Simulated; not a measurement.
# Charge state 0 of Sr_i (6-fold void) in SrAl2S4 (Cccm), part 2 of 2

Wanted: the geometry of Sr_i (6-fold void) at charge 0 in SrAl2S4 (Cccm), and the states that it brings. We take a cell of 56 host atoms with 1 Sr put in.

Plane-wave PAW DFT, PBEsol and LDA; relaxation and single points of a defect supercell.

So far: Set-up; Geometry, PBEsol.

## (3) Single point on the relaxed structure

Level of this step: plane-wave PAW DFT, PBEsol; single point of a neutral defect supercell on the structure relaxed with PBEsol.

The relaxed structure is kept and the sampling changed to a 2×2×2 shifted mesh. This run also reports how far each state near the gap is spread.

The sampling is now a 2×2×2 shifted mesh.

Contents of q0.point/input.yaml:

```yaml
crystal:
  checkpoint: "../q0.relax.run"
  host: checkpoint
basis:
  ecutwfc: 420
  xc_grid: 2
hamiltonian:
  xc: pbesol
kpoints:
  mp_grid: { grid: [2, 2, 2], shift: [0.5, 0.5, 0.5] }
scf:
  occupations: { method: fermi_dirac, width: 0.01 }
  max_iter: 60
output:
  forces: true
  eigenvalues: true
  charged_corrections:
    epsilon: [5.15, 4.65, 4.64]
    static_epsilon: [9.32, 8.46, 7.92]
    defect_position: [0.110877, 0.110877, 0.889123]
  eigenstates: { localisation: true }
  populations: true
  band_densities: [{ bands: [v1, v1] }, { bands: [c1, c1] }]
  write_density: true
  write_potential: true
  volumetric_format: npy
  elf: true
checkpoint:
  read: "../q0.relax.run"
  write: "../q0.point.run"
  compress: false
  write_wavefunctions: false
  write_every: 100000
```

The run is started by

```bash
> dft run input.yaml --threads 4 --pin off --max-ram 7536MiB --backend cpu --events-out ev --progress --plain --runs-dir out
```

Numbers of over 12 decimals in the logs are rounded to 6 here.

Output:

```text
[...]
crystal.checkpoint: the structure is that of <dir>, a `relax` run, at its step 8: its result, under pbesol at a charge of 0 e; 57 atoms read, 0 with a starting moment; crystal.structure_sha256 for this input is
[...]
Crystal: 57 atoms, lattice volume = 1277.713 Å³
Basis set: ecut = 420 eV, 24919 PW (Γ), exchange–correlation on 200×162×160 points (8 copies of the dense FFT grid, shifted against one another)
Bands: 222, of which v1, the nominal top of the filled ones, is band 165 counted from 1 (164 counted from 0)
Symmetry: 1 space group operations
[...]
k-points: 4 of 8 (time reversal used)
[...]
Stability of the state it starts from, as read at its close in the unpolarized treatment: not read negative (Ritz values of 1 − χ₀K, real part plus size of imaginary part, from 1.1 to 1.3, by its mixing steps under no symmetry)
[...]
iter 1 solved again at ethr=5.44e-6 eV; its pass at ethr=3.10e-3 eV (dr2=1.80e-2 eV) is discarded
SCF iter   1: F=—  HF=-68220.880369 eV  |F-HF|=—  |Δ(HF+E_count)|=         —  Δρ=7.34e-4  dr2=3.06e-2  ethr=5.44e-6  ⟨swp⟩=9.2  Hψ=7908  notcnv=0
eigensolver tolerance schedule calibrated: the retry pair's looser diagonalisation under-reported the residual by θ = 0.41 (0.15/decade); [...]
[...]
SCF iter   2: F=—  HF=-68220.875419 eV  |F-HF|=—  |Δ(HF+E_count)|=   4.95e-3  Δρ=3.55e-4  dr2=3.72e-3  ethr=4.13e-6  ⟨swp⟩=5.0  Hψ=1603  notcnv=0
[...]
SCF iter   8: F=-68220.875629 eV  HF=-68220.875629 eV  |F-HF|=1.41e-8  |Δ(HF+E_count)|=   2.26e-7  Δρ=8.61e-7  dr2=3.10e-8  ethr=1.35e-11  ⟨swp⟩=17.0  Hψ=7974  notcnv=0
SCF 1 converged in 8 iterations: F = -68220.875629 eV  dr2 = 3.10e-8
[...]
SCF converged after 8 iterations
Free energy (F): -68220.875629 eV
[...]
Internal energy: -68220.875251 eV  (E = F + TS)
E sigma→0 (E₀):  -68220.875440 eV
Entropy (-TS):   -0.000378 eV (-0.007 meV/atom)
Fermi energy:    8.613385 eV
[...]
--- Forces (eV/Å), atoms counted from 1 ---
  atom   1  Sr    -0.00496956     0.01066326     0.02073655
  atom   2  Sr     0.04214207    -0.00879916    -0.05045730
  [... 13 atoms left out ...]
  atom  16  Al    -0.00751268     0.05048622     0.01940207
  [... 10 atoms left out ...]
  atom  27  S      0.00042974     0.01500164    -0.03197607
  [... 2 atoms left out ...]
  atom  30  S     -0.04101593     0.01825299    -0.07028527
  [... 3 atoms left out ...]
  atom  34  S      0.04486771     0.00918979     0.04450642
  [... 3 atoms left out ...]
  atom  38  S      0.01908722     0.00972737     0.04669942
  [... 3 atoms left out ...]
  atom  42  S      0.00014364     0.04214695     0.01282695
  [... 1 atom left out ...]
  atom  44  S     -0.05139505    -0.01359859     0.00399766
  atom  45  S      0.03944507     0.06140067    -0.00423167
  atom  46  S     -0.01390213    -0.01154316     0.01474999
  [... 10 atoms left out ...]
  atom  57  Sr    -0.00394656    -0.04230357     0.02462823
  max |Σ_I F_I| component: 4.51e-6 eV/Å
--- Band table (eV) ---
[...]
[... further k-points left out ...]
--- Löwdin populations: 57 sites ---
  site symbol       q [e]
     0     Sr      8.3301
     1     Sr      8.4948
  [... 13 atoms left out ...]
    15     Al      2.5186
  [... 10 atoms left out ...]
    26      S      6.5857
  [... 2 atoms left out ...]
    29      S      6.5835
  [... 3 atoms left out ...]
    33      S      6.5843
  [... 3 atoms left out ...]
    37      S      6.5816
  [... 3 atoms left out ...]
    41      S      6.5872
  [... 1 atom left out ...]
    43      S      6.5835
    44      S      6.5877
    45      S      6.5842
  [... 10 atoms left out ...]
    56     Sr      8.4063
  spilling = 0.014734 (of n_electrons = 330.000000)
--- Band densities, each state counted as filled ---
  window                                       electrons  max residual (eV)  cut levels
  bands: [v1, v1]                               2.000000             2.6e-9           0
  bands: [c1, c1]                               2.000000             1.3e-4           0
```

The job ended after 95 s (4 threads of Arm Neoverse V1, shared host; peak memory 4.9 GiB).

Reading the cycles: dr2 is the Hartree energy of the density residual (eV), the measure of convergence; HF is the Harris–Foulkes estimate of the energy, which meets the free energy F at convergence.

Under PBEsol at a 2×2×2 shifted mesh the largest force component on this structure is 0.08 eV/Å.

States next to the filling edge at the first k-point, on the run's own zero (eigenstates.tsv). The participation number counts the atoms that a state is spread over, of 57; bands count from 0.

```
spin  band  energy (eV)  occupation  participation  largest share on  share
both   159        4.460        2.00           36.6               S46   0.04
both   160        4.520        2.00           36.0               S36   0.05
both   161        4.552        2.00           33.8               S50   0.05
both   162        4.575        2.00           36.7               S54   0.04
both   163        4.590        2.00           37.6               S29   0.04
both   164        8.363        2.00           16.5               Sr3   0.13
both   165        8.681        0.00           40.0               Sr7   0.07
both   166        8.806        0.00           47.6              Al22   0.04
both   167        8.831        0.00           50.8               Sr5   0.04
both   168        8.849        0.00           48.1               Sr8   0.05
both   169        8.921        0.00           48.1               Sr5   0.06
```

Under PBEsol at the first k-point of a 2×2×2 shifted mesh, the highest filled state is spread over 17 of 57 atoms, and the lowest empty one, 0.32 eV above it, is spread over 40 of 57 atoms.

Löwdin populations of the atoms near the centre, and their excess over far atoms of the same element, which can also hold differences between inequivalent host sites (the log counts sites from 0):

```
atom  distance from the centre (Å)  electrons  excess
Sr57                          0.28      8.406   0.079
 S30                          2.88      6.583   0.021
 S27                          2.91      6.586   0.023
 S45                          2.99      6.588   0.025
 S46                          2.99      6.584   0.022
 S42                          3.17      6.587   0.025
 S44                          3.18      6.583   0.021
 S38                          3.34      6.582   0.019
```

Smooth density of the highest filled band in the ac plane at fractional y = 0.111, through the centre, with atoms of Sr and Al and S within 0.45 Å of it.

Values in units of 1e-2 Å⁻³, 13 rows by 16 columns, each cell a mean:
```
0.4 0.6 0.5 0.2 0.2 0.1 0.1 0.1 0.0 0.0 0.1 0.1 0.4 0.3 0.1 0.3
0.5 1.7 1.3 0.8 0.3 0.1 0.1 0.3 0.1 0.1 0.1 0.1 0.2 0.3 0.1 0.3
0.1 0.1 0.4 0.4 0.1 0.2 0.1 0.1 0.1 0.0 0.0 0.0 0.0 0.2 0.3 0.1
0.3 0.1 0.2 0.6 0.2 0.1 0.1 0.1 0.2 0.1 0.0 0.0 0.0 0.1 0.3 0.4
0.4 0.1 0.1 0.2 0.2 0.0 0.1 0.1 0.2 0.1 0.0 0.0 0.0 0.1 0.1 0.2
0.1 0.0 0.1 0.0 0.0 0.1 0.1 0.0 0.0 0.1 0.1 0.1 0.1 0.1 0.1 0.0
0.0 0.0 0.0 0.0 0.0 0.1 0.2 0.0 0.0 0.0 0.2 0.2 0.3 0.1 0.0 0.0
0.0 0.0 0.0 0.1 0.1 0.1 0.1 0.0 0.0 0.1 0.1 0.2 0.3 0.2 0.0 0.0
0.0 0.0 0.1 0.1 0.2 0.3 0.1 0.0 0.0 0.1 0.1 0.0 0.1 0.1 0.1 0.1
0.1 0.0 0.0 0.1 0.1 0.3 0.3 0.1 0.0 0.0 0.1 0.0 0.0 0.0 0.1 0.2
0.1 0.1 0.0 0.0 0.1 0.1 0.1 0.1 0.0 0.1 0.1 0.1 0.1 0.0 0.0 0.0
0.1 0.1 0.1 0.0 0.1 0.1 0.0 0.0 0.0 0.1 0.0 0.2 0.3 0.1 0.1 0.0
0.1 0.1 0.0 0.1 0.1 0.1 0.1 0.1 0.0 0.0 0.0 0.2 0.4 0.3 0.1 0.1
```
Columns run along a (14.7 Å), rows up along c (11.9 Å). Atoms in or near the plane, at fractional coordinates: Sr at (0.62, 0.37), Sr at (0.63, 0.87), Al at (0.87, 0.38), Al at (0.87, 0.88), Al at (0.36, 0.37), Al at (0.37, 0.87), S at (0.34, 0.08), S at (0.34, 0.57), S at (0.08, 0.17), S at (0.08, 0.67), S at (0.58, 0.17), S at (0.58, 0.66), Sr at (0.12, 0.88).

Smooth density of the lowest empty band in the ac plane at fractional y = 0.111, through the centre, with atoms of Sr and Al and S within 0.45 Å of it.

Values in units of 1e-3 Å⁻³, 13 rows by 16 columns, each cell a mean:
```
5.2 4.0 5.7 3.5 3.0 2.1 0.7 0.3 1.0 1.6 2.1 1.1 2.0 2.5 2.9 2.9
2.2 3.6 2.2 2.3 1.9 2.2 1.6 1.9 0.5 1.1 1.1 0.6 0.7 1.4 1.8 3.2
0.9 2.2 2.9 3.5 3.1 4.6 4.6 3.2 0.6 0.6 0.8 1.1 0.8 1.2 1.5 1.3
1.5 2.2 2.1 1.0 1.9 2.7 3.1 1.9 0.7 0.9 0.5 0.3 0.8 1.0 1.3 1.0
1.9 4.0 0.9 0.9 0.9 0.9 0.8 0.5 0.8 1.5 0.3 0.4 0.3 0.6 0.8 0.4
1.0 3.9 2.3 0.8 1.4 2.5 2.1 0.6 0.4 0.5 0.9 1.0 0.7 0.7 2.5 1.2
1.5 2.0 1.9 1.3 2.6 1.9 2.2 0.9 0.6 1.0 1.6 2.0 1.8 1.2 1.6 1.3
1.0 1.9 2.0 1.1 3.0 3.5 3.1 1.9 1.5 3.5 5.1 2.7 2.5 1.7 4.3 2.6
0.7 1.7 2.4 1.7 1.2 3.3 2.2 3.1 1.4 2.1 1.7 2.0 1.4 2.1 3.1 5.7
1.3 3.1 2.5 2.5 1.4 1.8 3.5 1.3 0.8 0.6 1.5 1.9 0.8 0.8 1.9 2.9
2.9 6.7 2.3 1.6 2.1 1.2 1.3 1.6 1.7 1.2 1.1 1.3 1.8 0.9 0.5 1.0
1.5 1.1 0.7 0.5 0.8 1.6 0.5 0.7 0.7 0.8 0.6 0.5 1.0 2.4 1.3 1.6
2.1 1.1 3.0 2.4 1.9 1.3 1.5 0.7 0.5 0.6 1.1 0.7 0.8 0.8 1.5 3.0
```
Columns run along a (14.7 Å), rows up along c (11.9 Å). Atoms in or near the plane, at fractional coordinates: Sr at (0.62, 0.37), Sr at (0.63, 0.87), Al at (0.87, 0.38), Al at (0.87, 0.88), Al at (0.36, 0.37), Al at (0.37, 0.87), S at (0.34, 0.08), S at (0.34, 0.57), S at (0.08, 0.17), S at (0.08, 0.67), S at (0.58, 0.17), S at (0.58, 0.66), Sr at (0.12, 0.88).

Electrostatic potential energy in the ac plane at fractional y = 0.111, through the centre, with atoms of Sr and Al and S within 0.45 Å of it. With pseudopotentials it is smooth inside the atoms' cores, unlike the true potential.

Values in eV, 13 rows by 16 columns, each cell a mean:
```
  1 -23  -7   8   5  -5  -1   6   1 -22  -7   8   4  -8  -2   7
  5 -30 -43  -4   6  -7  -6   2   5 -31 -43  -4   6  -6  -5   1
  4   1 -24 -10   7   4  -7  -4   5   0 -26 -12   7   5  -5  -2
-22 -11   6   5   7   9   8   4 -20  -9   6   5   7   9   8   5
 -6 -26   2  10   4  -6   7   9  -9 -28   0  10   6  -5   7  10
 10   5   7  10   6 -24 -17   8   8   0   4  10   8 -16 -14   9
 10  10  10  10   6  -2 -10   6   3  -1   6   9   5  -2  -3   8
 10  10  10  10   3  -9  -4   7   2 -36 -25   5   4  -9  -5   6
  9  10  10  10   9  -4  -8   0   7 -16 -44 -11   7  -2  -8  -2
 -6   7  10  10  10   8  -1  -1  -8   3  -4  -3   7   9   3   0
-24 -20   8  10   8   6   9   7 -23 -22   6   8   8   8  10   7
  2 -16   3  10   6 -20  -6   9   3 -16   2  10   8  -7   1  10
  6   5   8  10   8  -8 -22   5   6   5   8   9   7   0  -6   7
```
Columns run along a (14.7 Å; values clipped at the 3rd and 97th percentile), rows up along c (11.9 Å). Atoms in or near the plane, at fractional coordinates: Sr at (0.62, 0.37), Sr at (0.63, 0.87), Al at (0.87, 0.38), Al at (0.87, 0.88), Al at (0.36, 0.37), Al at (0.37, 0.87), S at (0.34, 0.08), S at (0.34, 0.57), S at (0.08, 0.17), S at (0.08, 0.67), S at (0.58, 0.17), S at (0.58, 0.66), Sr at (0.12, 0.88).

## (4) Single point on the relaxed structure, LDA

LDA on the same structure is run to see how far the result rests on the functional, though not on the errors that semilocal functionals share; the sampling changes too, to one point at (¼, ¼, ¼), so differences hold both changes. This run also reports how far each state near the gap is spread.

The sampling is now one point at (¼, ¼, ¼).

q0.lda/input.yaml, as its differences from q0.point/input.yaml of step 3:

```diff
@@ -7,5 +7,5 @@
 hamiltonian:
-  xc: pbesol
+  xc: lda
 kpoints:
-  mp_grid: { grid: [2, 2, 2], shift: [0.5, 0.5, 0.5] }
+  mp_grid: { grid: [1, 1, 1], shift: [0.25, 0.25, 0.25] }
 scf:
@@ -26,6 +26,4 @@
   volumetric_format: npy
-  elf: true
 checkpoint:
-  read: "../q0.relax.run"
-  write: "../q0.point.run"
+  write: "../q0.lda.run"
   compress: false
```

Output:

```text
[...]
Crystal: 57 atoms, lattice volume = 1277.713 Å³
Basis set: ecut = 420 eV, 24919 PW (Γ), exchange–correlation on 200×162×160 points (8 copies of the dense FFT grid, shifted against one another)
Bands: 222, of which v1, the nominal top of the filled ones, is band 165 counted from 1 (164 counted from 0)
Symmetry: 1 space group operations
[...]
k-points: 1
[...]
SCF iter   1: F=—  HF=-67113.971537 eV  |F-HF|=—  |Δ(HF+E_count)|=         —  Δρ=8.21e-3  dr2=3.17e0  ethr=1.77e-3  ⟨swp⟩=10.0  Hψ=1419  notcnv=0  defer=16
[...]
SCF iter   9: F=-67113.230717 eV  HF=-67113.230717 eV  |F-HF|=1.01e-8  |Δ(HF+E_count)|=   9.78e-8  Δρ=1.49e-6  dr2=7.17e-8  ethr=3.03e-11  ⟨swp⟩=23.0  Hψ=2144  notcnv=0
SCF 1 converged in 9 iterations: F = -67113.230717 eV  dr2 = 7.17e-8
[...]
SCF converged after 9 iterations
Free energy (F): -67113.230717 eV
[...]
atom  46  S      0.03312060     0.01249140    -0.12754675
  [... 10 atoms left out ...]
  atom  57  Sr     0.00002073     0.00241529    -0.00123734
  max |Σ_I F_I| component: 2.99e-6 eV/Å
--- Band table (eV) ---
[...]
--- Löwdin populations: 57 sites ---
  site symbol       q [e]
     0     Sr      8.3381
     1     Sr      8.5118
  [... 13 atoms left out ...]
    15     Al      2.5322
  [... 10 atoms left out ...]
    26      S      6.5813
  [... 2 atoms left out ...]
    29      S      6.5798
  [... 3 atoms left out ...]
    33      S      6.5770
  [... 3 atoms left out ...]
    37      S      6.5761
  [... 3 atoms left out ...]
    41      S      6.5806
  [... 1 atom left out ...]
    43      S      6.5777
    44      S      6.5809
    45      S      6.5777
  [... 10 atoms left out ...]
    56     Sr      8.4209
  spilling = 0.014641 (of n_electrons = 330.000000)
--- Band densities, each state counted as filled ---
  window                                       electrons  max residual (eV)  cut levels
  bands: [v1, v1]                               2.000000            9.1e-10           0
  bands: [c1, c1]                               2.000000             2.2e-4           0
[key lines of the parts left out:]
Fermi energy:    8.288587 eV
```

The job ended after 24 s (4 threads; peak memory 1.7 GiB; 92 s of CPU time).

Under LDA at one point at (¼, ¼, ¼) the largest force component on this structure is 0.14 eV/Å, so it isn't at rest in these settings.

Under LDA at one point at (¼, ¼, ¼), the highest filled state is spread over 16 of 57 atoms, and the lowest empty one, 0.27 eV above it, is spread over 36 of 57 atoms.

Smooth density of the highest filled band in the ac plane at fractional y = 0.111, through the centre, with atoms of Sr and Al and S within 0.45 Å of it.

Ten steps, logarithmic in the rise over the least value, from '0' (0.00 × 1e-2 Å⁻³) to '9' (2.14 × 1e-2 Å⁻³), each cell a mean:
```
33444544444321123322223210112356776413544
56888887554431135553223431333346776423555
56899899865442235776433441344335676323455
55688568865443123577643331023334567653345
44434367642222111356532110022222346776532
24420357764211110122212211112222234567764
64441246776521011112455653211222222356666
76443124566542011123577665310012332124566
56523212344443111112357644200000244311345
44311221111122123221123321112221024542123
33321111110013455421100013444444321354212
22222111111124566532110024555666654123211
12222221111123444431112214566667765420000
01223332223322233211013442456666775322100
01223333344454211100001354224455554212220
00123334444566531110000133332123333112332
30122334445556765431000123312100000024554
53012233444555666642121013332000000013456
66300122334445555543023301333210000011245
44310000112344444432123320234432101100012
00112210001234432221124541124454432210000
22211222112355421001112342023455554331012
34321122223356654321111121013456665333201
13331012333334555432222100012456665224421
```
Columns run along a (14.7 Å), rows up along c (11.9 Å). Atoms in or near the plane, at fractional coordinates: Sr at (0.62, 0.37), Sr at (0.63, 0.87), Al at (0.87, 0.38), Al at (0.87, 0.88), Al at (0.36, 0.37), Al at (0.37, 0.87), S at (0.34, 0.08), S at (0.34, 0.57), S at (0.08, 0.17), S at (0.08, 0.67), S at (0.58, 0.17), S at (0.58, 0.66), Sr at (0.12, 0.88).

From the caveats of place-levels on the PBEsol run of this state at a 2×2×2 shifted mesh, each cut to its opening words:

- charge 0: its displacements don't fall off away from the defect: farther atoms stand 0.072 Å off the host's places

## (5) Outcome

```json
{
  "charge": "0",
  "total moment": "none, the run has no spin polarisation",
  "energy gained in the first finished relaxation of this state as set up": "2.05 eV, from the start as set up",
  "largest displacement from the places given at the start (PBEsol)": "0.61 Å",
  "neighbours of Sr57 (PBEsol)": "S 3.05, S 3.07, S 3.08, S 3.09, S 3.10, S 3.11, S 3.13, S 3.13 Å",
  "highest filled state at the first k-point (PBEsol, 2×2×2 shifted mesh)": "spread over 17 of 57 atoms",
  "lowest empty state at the first k-point (PBEsol, 2×2×2 shifted mesh)": "0.32 eV above it, spread over 40 of 57 atoms",
  "highest filled state at the first k-point (LDA, one point at (¼, ¼, ¼))": "spread over 16 of 57 atoms",
  "lowest empty state at the first k-point (LDA, one point at (¼, ¼, ¼))": "0.27 eV above it, spread over 36 of 57 atoms"
}
```

At charge 0 the cell relaxes by 2.05 eV from its start (a figure that depends in part on that start) in its first finished relaxation; after the last one (PBEsol) atoms stand up to 0.61 Å from the places given at the start; at the first k-point (PBEsol, 2×2×2 shifted mesh) the highest filled state is spread over 17 of 57 atoms and the lowest empty one lies 0.32 eV above it. place-levels (PBEsol) holds charge 0 at 0 μB (lowest) and 2 μB (0.13 eV over the lowest), and puts (+1/0) at 3.61 eV and (0/−1) at 3.84 eV (with band filling) above the valence top, with a gap of 3.80 eV. The energy fell by 2.055 eV from the randomly displaced start; against the sites as typed, Sr3 ends farthest off, by 0.61 Å, once the mean shift is taken out. Limits (PBEsol results): PBEsol makes the gap too small and tends to spread out bound carriers.

[Logs are printed without paths, hosts, clocks, repeated set-up lines and the standing remarks that a program may print on its own settings, such as how far it seeks lower states.]

[Hosts, paths, dates, database ids (printed as entryN), source tags and the programs' standing remarks are cut or masked in the printed files.]

[A defect's name tells the site on which it was built; relaxed atoms can leave that site.]

[For some hosts the program warned that the k-mesh of the response run may be too coarse for force constants and the static dielectric constant; such warnings are not shown here.]
